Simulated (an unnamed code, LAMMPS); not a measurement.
# A frame of liquid Si from 1770 K, run at 300 K (115 atoms) in motion

How do the atoms of a frame of liquid Si from 1770 K, run at 300 K (115 atoms) move, and what local order do they keep?

Program: the unnamed code. Level of theory: Kohn-Sham DFT, PBE, PAW (set soft_2), plane waves. Results are calculated unless marked as measured.

## Step 1: Set-up

The cell holds 115 atoms: 115 Si. Its edges and angles: a = 12.779 Å, b = 12.779 Å, c = 12.779 Å, α = 90.0°, β = 90.0°, γ = 90.0°. 115 atoms (115 Si) placed at random at 2.57 g/cm³, melted at 2500 K for 20 ps at fixed volume with the modified Tersoff potential (Kumagai, Izumi, Hara and Sakai, Comput. Mater. Sci. 39, 457 (2007)). Snapshot at the end of a hold of 20 ps at 1770 K and fixed volume.

What the set-up can't give: The starting topology of bonds comes from the classical model. The cell was made at 1770 K but the dynamics is set to 300 K: the trajectory isn't one at 1770 K. Only the Γ point is sampled, in a cell whose shortest periodic width is 13 Å.

## Step 2: The classical run that made the cell

A classical potential supplies the starting structure, since it reaches far longer times than DFT.

This step: classical MD, modified Tersoff potential (Kumagai, Izumi, Hara and Sakai, Comput. Mater. Sci. 39, 457 (2007)) (LAMMPS 22 Jul 2025 - Update 4).

Contents of in.lmp:

```
# melt-quench of Si115
units metal
atom_style atomic
boundary p p p
region box block 0 12.7790 0 12.7790 0 12.7790
create_box 1 box
mass 1 28.0850   # Si
create_atoms 1 random 115 318855 NULL overlap 1.89 maxtry 2000
pair_style tersoff/mod
pair_coeff * * Si.tersoff.mod Si
neigh_modify delay 0 every 1 check yes
thermo_style custom step time temp pe press density
thermo_modify norm yes
timestep 0.001
thermo 100
min_style cg
minimize 1e-4 1e-4 200 2000
reset_timestep 0
velocity all create 2500 318856 mom yes dist gaussian
fix lim all nve/limit 0.05
fix lan all langevin 2500 2500 0.1 318857 zero yes
thermo 500
run 1000 post no
unfix lim
unfix lan
thermo 3333
fix md all nvt temp 2500 2500 0.1
run 20000 post no
unfix md
thermo 3333
fix md all nvt temp 2500 1770 0.1
run 10000 post no
unfix md
compute msd all msd com yes
thermo 5000
fix md all nvt temp 1770 1770 0.1
run 20000 post no
print "== T1770: mean square displacement over the hold $(c_msd[4]:%.2f) A^2"
unfix md
uncompute msd
write_dump all custom T1770.dump id type xs ys zs modify sort id
```

Run with:

```
lmp -in in.lmp -log none -nocite
```

Numbers of over 12 decimals in the logs are rounded to 6 here.

The log of the run:

```text
LAMMPS (22 Jul 2025 - Update 4)
Created orthogonal box = (0 0 0) to (12.779 12.779 12.779)
Created 115 atoms
   Step          Time           Temp          PotEng         Press         Density
         0   0              0             -2.533998       313383.39      2.5699858
        79   0.079          0             -4.2515057      25256.251      2.5699858
Minimization stats:
  Stopping criterion = energy tolerance
  Energy initial, next-to-last, final =
     -2.53399803459842  -4.25108351877638  -4.25150565884162
  Force two-norm initial, final = 105.28736 0.94162992
[... 16 lines left out ...]
   Step          Time           Temp          PotEng         Press         Density
[... 5 lines left out ...]
   Step          Time           Temp          PotEng         Press         Density
[... 2 lines left out ...]
     40000   40             1902.9794     -3.9680995      1172.4138      2.5699858
     45000   45             1690.3515     -3.9741965     -5747.1683      2.5699858
     50000   50             1728.3937     -3.9817687      16312.937      2.5699858
     51000   51             1675.785      -4.0177442     -22994.894      2.5699858
== T1770: mean square displacement over the hold 100.17 A^2
```

## Step 3: Single point at the start

A single point comes first, to see the forces before anything moves.

Contents of input.yaml:

```yaml
crystal:
  lattice:
    - [12.779, 0.0, 0.0]
    - [0.0, 12.779, 0.0]
    - [0.0, 0.0, 12.779]
  atoms:
    - { symbol: Si, position: [0.49623, 0.43912, 0.52088] }
    - { symbol: Si, position: [0.33011, 0.73917, 0.14382] }
    - { symbol: Si, position: [0.31778, 0.85279, 0.3358] }
    - { symbol: Si, position: [0.17617, 0.41505, 0.60936] }
    - { symbol: Si, position: [0.84108, 0.39775, 0.52832] }
    - { symbol: Si, position: [0.64041, 0.45706, 0.29286] }
    - { symbol: Si, position: [0.09325, 0.77932, 0.74373] }
    - { symbol: Si, position: [0.31269, 0.39925, 0.84225] }
    - { symbol: Si, position: [0.05819, 0.01531, 0.24032] }
    - { symbol: Si, position: [0.0521, 0.72378, 0.33186] }
    - { symbol: Si, position: [0.31066, 0.2233, 0.71441] }
    - { symbol: Si, position: [0.79296, 0.88887, 0.01493] }
    - { symbol: Si, position: [0.48789, 0.25894, 0.69771] }
    - { symbol: Si, position: [0.26906, 0.2462, 0.39299] }
    - { symbol: Si, position: [0.50976, 0.40246, 0.84822] }
    - { symbol: Si, position: [0.6107, 0.95569, 0.37104] }
    - { symbol: Si, position: [0.81275, 0.57523, 0.60273] }
    - { symbol: Si, position: [0.20304, 0.81114, 0.89279] }
    - { symbol: Si, position: [0.50556, 0.68267, 0.79663] }
    - { symbol: Si, position: [0.23394, 0.60114, 0.89896] }
    - { symbol: Si, position: [0.96252, 0.60553, 0.92025] }
    - { symbol: Si, position: [0.11257, 0.57678, 0.40352] }
    - { symbol: Si, position: [0.42106, 0.17735, 0.87981] }
    - { symbol: Si, position: [0.80822, 0.65024, 0.18368] }
    - { symbol: Si, position: [0.15801, 0.49424, 0.2456] }
    - { symbol: Si, position: [0.07102, 0.59653, 0.77368] }
    - { symbol: Si, position: [0.19077, 0.14513, 0.59076] }
    - { symbol: Si, position: [0.73027, 0.66697, 0.46961] }
    - { symbol: Si, position: [0.618, 0.76916, 0.2562] }
    - { symbol: Si, position: [0.93918, 0.07736, 0.61176] }
    - { symbol: Si, position: [0.67688, 0.79904, 0.76387] }
    - { symbol: Si, position: [0.86473, 0.19465, 0.94765] }
    - { symbol: Si, position: [0.2885, 0.99372, 0.5779] }
    - { symbol: Si, position: [0.71007, 0.42472, 0.03426] }
    - { symbol: Si, position: [0.87347, 0.78848, 0.43753] }
    - { symbol: Si, position: [0.65347, 0.96578, 0.55229] }
    - { symbol: Si, position: [0.31816, 0.40096, 0.02771] }
    - { symbol: Si, position: [0.9176, 0.3058, 0.82656] }
    - { symbol: Si, position: [0.99326, 0.90111, 0.81111] }
    - { symbol: Si, position: [0.68799, 0.72203, 0.06361] }
    - { symbol: Si, position: [0.65044, 0.35195, 0.57842] }
    - { symbol: Si, position: [0.5742, 0.04716, 0.96125] }
    - { symbol: Si, position: [0.42328, 0.97288, 0.41854] }
    - { symbol: Si, position: [0.59858, 0.10887, 0.28412] }
    - { symbol: Si, position: [0.54724, 0.52347, 0.6957] }
    - { symbol: Si, position: [0.73643, 0.06642, 0.8473] }
    - { symbol: Si, position: [0.06434, 0.56366, 0.08515] }
    - { symbol: Si, position: [0.00334, 0.3058, 0.34725] }
    - { symbol: Si, position: [0.21659, 0.99944, 0.13067] }
    - { symbol: Si, position: [0.03742, 0.42929, 0.48681] }
    - { symbol: Si, position: [0.47712, 0.63842, 0.56357] }
    - { symbol: Si, position: [0.39763, 0.55848, 0.23211] }
    - { symbol: Si, position: [0.08819, 0.92491, 0.99364] }
    - { symbol: Si, position: [0.34615, 0.3918, 0.28542] }
    - { symbol: Si, position: [0.15445, 0.31572, 0.25681] }
    - { symbol: Si, position: [0.24747, 0.94867, 0.74978] }
    - { symbol: Si, position: [0.59158, 0.61163, 0.37074] }
    - { symbol: Si, position: [0.77763, 0.14045, 0.10988] }
    - { symbol: Si, position: [0.57695, 0.26064, 0.95858] }
    - { symbol: Si, position: [0.17849, 0.88914, 0.47333] }
    - { symbol: Si, position: [0.06874, 0.04799, 0.74696] }
    - { symbol: Si, position: [0.12173, 0.42329, 0.80227] }
    - { symbol: Si, position: [0.40367, 0.02994, 0.05476] }
    - { symbol: Si, position: [0.86567, 0.24382, 0.64596] }
    - { symbol: Si, position: [0.59914, 0.77315, 0.59715] }
    - { symbol: Si, position: [0.08109, 0.29248, 0.94689] }
    - { symbol: Si, position: [0.75302, 0.19144, 0.36784] }
    - { symbol: Si, position: [0.78785, 0.86594, 0.29067] }
    - { symbol: Si, position: [0.13395, 0.03797, 0.41024] }
    - { symbol: Si, position: [0.26494, 0.55634, 0.0857] }
    - { symbol: Si, position: [0.61369, 0.86933, 0.9285] }
    - { symbol: Si, position: [0.83246, 0.93032, 0.57425] }
    - { symbol: Si, position: [0.52268, 0.32647, 0.36095] }
    - { symbol: Si, position: [0.65932, 0.99131, 0.11354] }
    - { symbol: Si, position: [0.48554, 0.75868, 0.01298] }
    - { symbol: Si, position: [0.92379, 0.25952, 0.17439] }
    - { symbol: Si, position: [0.222, 0.76644, 0.60791] }
    - { symbol: Si, position: [0.94034, 0.90776, 0.14143] }
    [... 31 atom lines left out ...]
    - { symbol: Si, position: [0.97407, 0.72869, 0.17258] }
    - { symbol: Si, position: [0.33816, 0.56451, 0.7197] }
    - { symbol: Si, position: [0.46974, 0.86989, 0.17923] }
    - { symbol: Si, position: [0.24804, 0.23236, 0.96913] }
    - { symbol: Si, position: [0.33979, 0.77688, 0.7449] }
    - { symbol: Si, position: [0.67908, 0.25566, 0.77096] }
kpoints:
  mp_grid: { grid: [1, 1, 1] }
hamiltonian:
  xc: pbe
scf:
  occupations: { method: fermi_dirac, width: 0.025 }
output:
  forces: true
```

Run with:

```
dft run input.yaml --threads 4 --pin off --max-ram 8192MiB --backend cpu --events-out ev --progress --plain --runs-dir out
```

The log of the run:

```text
Engine: dft, aarch64-unknown-linux-gnu
Pseudopotentials: kind: paw
Pseudopotential: Si, paw, valence charge 4, recommended cutoff 420 eV (normal), Si.paw
[... 5 lines on functional and potentials left out ...]
Crystal: 115 atoms, lattice volume = 2086.847 Å³
Basis set: ecut = 420 eV, 40651 PW (Γ), exchange–correlation on 180×180×180 points (8 copies of the dense FFT grid, shifted against one another)
Bands: 345, of which v1, the nominal top of the filled ones, is band 230 counted from 1 (229 counted from 0)
Symmetry: 1 space group operations
Space group: P1 (ITA 1), of the structure as read, at distance tolerance 1.3e-4 Å
k-points: 1
[... 3 lines on functional and potentials left out ...]
Initial density: superposition of atomic densities (neutral atoms: chi_scale 0, normalization atom), corrected by the library's trained network
Initial wavefunctions: pseudopotential atomic-orbital guess
Functional: x = pbe(κ = 0.804, μ = 0.219515), c = pbe(β = 0.066725)
SCF iter   1: F=—  HF=-73059.152707 eV  |F-HF|=—  |Δ(HF+E_count)|=         —  Δρ=4.41e-3  dr2=1.41e0  ethr=1.77e-3  ⟨swp⟩=6.0  Hψ=1616  notcnv=0  defer=42
preconditioner: auto → Kerker (q_TF=auto, 2.120 Å⁻¹)  [metal: Δε(μ)=0.045 eV  Ē_g=7.444 eV  σ=0.025 eV  W_gap=0.41  n_scr=340 (ndim 8)  ℏωp=17.4 eV  f_vac=0.000  D(μ)=53.94/eV (n_scr^D=364)]
SCF iter   2: F=—  HF=-73059.021261 eV  |F-HF|=—  |Δ(HF+E_count)|=   1.31e-1  Δρ=2.51e-3  dr2=3.85e-1  ethr=3.06e-4  ⟨swp⟩=1.0  Hψ=397  notcnv=0  defer=80
SCF iter   3: F=—  HF=-73058.971766 eV  |F-HF|=—  |Δ(HF+E_count)|=   4.95e-2  Δρ=4.14e-4  dr2=6.44e-3  ethr=8.38e-5  ⟨swp⟩=3.0  Hψ=471  notcnv=0  defer=91
SCF iter   4: F=—  HF=-73058.971972 eV  |F-HF|=—  |Δ(HF+E_count)|=   2.05e-4  Δρ=1.16e-4  dr2=1.16e-3  ethr=1.40e-6  ⟨swp⟩=2.0  Hψ=479  notcnv=0  defer=91
SCF iter   5: F=—  HF=-73058.972042 eV  |F-HF|=—  |Δ(HF+E_count)|=   7.07e-5  Δρ=4.43e-5  dr2=1.27e-4  ethr=2.53e-7  ⟨swp⟩=3.0  Hψ=515  notcnv=0  defer=91
SCF iter   6: F=—  HF=-73058.972101 eV  |F-HF|=—  |Δ(HF+E_count)|=   5.86e-5  Δρ=1.45e-5  dr2=2.15e-5  ethr=2.76e-8  ⟨swp⟩=2.0  Hψ=423  notcnv=0  defer=91
SCF iter   7: F=—  HF=-73058.972040 eV  |F-HF|=—  |Δ(HF+E_count)|=   6.08e-5  Δρ=6.06e-6  dr2=2.65e-6  ethr=4.68e-9  ⟨swp⟩=2.0  Hψ=514  notcnv=0  defer=91
SCF iter   8: F=—  HF=-73058.972041 eV  |F-HF|=—  |Δ(HF+E_count)|=   1.24e-6  Δρ=2.04e-6  dr2=3.73e-7  ethr=5.77e-10  ⟨swp⟩=2.0  Hψ=423  notcnv=0  defer=91
SCF iter   9: F=-73058.972041 eV  HF=-73058.972041 eV  |F-HF|=3.22e-9  |Δ(HF+E_count)|=   1.38e-7  Δρ=7.29e-7  dr2=3.88e-8  ethr=2.17e-11  ⟨swp⟩=4.0  Hψ=1041  notcnv=0
SCF 1 converged in 9 iterations: F = -73058.972041 eV  dr2 = 3.88e-8
  greatest PAW one-centre occupation: 0.700 electrons in one spin orbital (limit 2), on the Si atom at site 19 (counted from 0), in its partial waves of l = 0
SCF converged after 9 iterations
Free energy (F): -73058.972041 eV
Harris-Foulkes:  -73058.972041 eV  (|F-HF|=3.22e-9)
Internal energy: -73058.852265 eV  (E = F + TS)
E sigma→0 (E₀):  -73058.912153 eV
Entropy (-TS):   -0.119777 eV (-1.042 meV/atom)
Fermi energy:    7.510293 eV
--- Per-component energies (eV) ---
  E_band       = 1042.708600
  E_kinetic    = 4581.302641
  E_local      = -2470.318443  (includes V_loc(G=0)·N_el)
  E_nonlocal   = 2959.782207
  E_hartree    = 794.633865
  E_xc         = -6350.039818
  E_vxc        = -5377.568211  (∫ρ·V_xc dr)
  E_paw        = -58921.346713  (= ΣΔE_a)
  E_vpaw       = -239.754752  (= ΣTr[D̂ρ^β])
  E_aug_tail   = 0.000782  (compensation charges beyond the density's cutoff)
  E_ewald      = -13652.866788
  E_smearing   = -0.119777  (= −TS)
  E_closure    = -0.000000  (closes the sum)
  Σ components = -73058.972041   (vs F -73058.972041, Δ=0.00e0)
--- Forces (eV/Å), atoms counted from 1 ---
  atom   1  Si    -0.44522385    -0.15082074     0.02202293
  atom   2  Si    -0.34005242    -0.49649109     0.06925426
  atom   3  Si    -0.49200451    -0.97288420    -0.20271063
  atom   4  Si     0.08375274    -1.55240451     0.41816294
  atom   5  Si    -0.19432824    -0.10376925    -0.33977821
  atom   6  Si     0.57329849    -0.38333649    -0.55121083
  atom   7  Si     1.12132708    -1.28015902    -1.21187714
  atom   8  Si     0.14870967     0.01545380    -0.98754408
  atom   9  Si    -0.20611327     0.11962814     0.34932342
  atom  10  Si    -0.50872657     0.42315317     0.81727421
  atom  11  Si    -0.77306844     0.57271259     0.19007304
  atom  12  Si    -0.68234968     0.23351452     0.76121263
  atom  13  Si     1.13349424     0.19344977    -0.33649646
  atom  14  Si    -0.44219584     0.57920526     0.42816498
[...]
atom 114  Si     1.46144092    -0.79386950     0.06497395
  atom 115  Si     0.47673560    -0.21061780     0.07999045
  max |Σ_I F_I| component: 1.97e-5 eV/Å
```

It took 18 s on 4 threads of Arm Neoverse V1, shared host; peak memory 2.2 GiB.

The run gave:

```yaml
free_energy: -73058.9720 eV
free_energy_per_atom: -635.2954 eV/atom
scf_cycles: 9
r_m_s_force_component: 0.7474 eV/Å
longest_force: 3.456 eV/Å
fermi_energy: 7.51 eV
```

The r.m.s. force component of 0.75 eV/Å sets the starting point.

Neighbours are counted within 3.02 Å (Si-Si).

Length of the force by element and coordination:

```csv
element,coordination,atoms,mean length of the force (eV/Å),spread,least,most
Si,all,115,1.13,0.636,0.315,3.46
Si,4,11,1.37,0.841,0.373,2.88
Si,5,41,1.18,0.625,0.350,2.77
Si,6,37,1.13,0.618,0.315,3.46
Si,7,20,0.958,0.566,0.382,3.00
Si,8,5,0.785,0.222,0.540,1.19
Si,9,1,1.27,0,1.27,1.27
```

(Part 1 of 3 ends here.)

[Logs are printed without paths, hosts, clocks, repeated set-up lines and the standing remarks that a program may print on its own settings, such as how far it seeks lower states.]

[Hosts, paths, dates, database ids (printed as entryN), source tags and the programs' standing remarks are cut or masked in the printed files.]
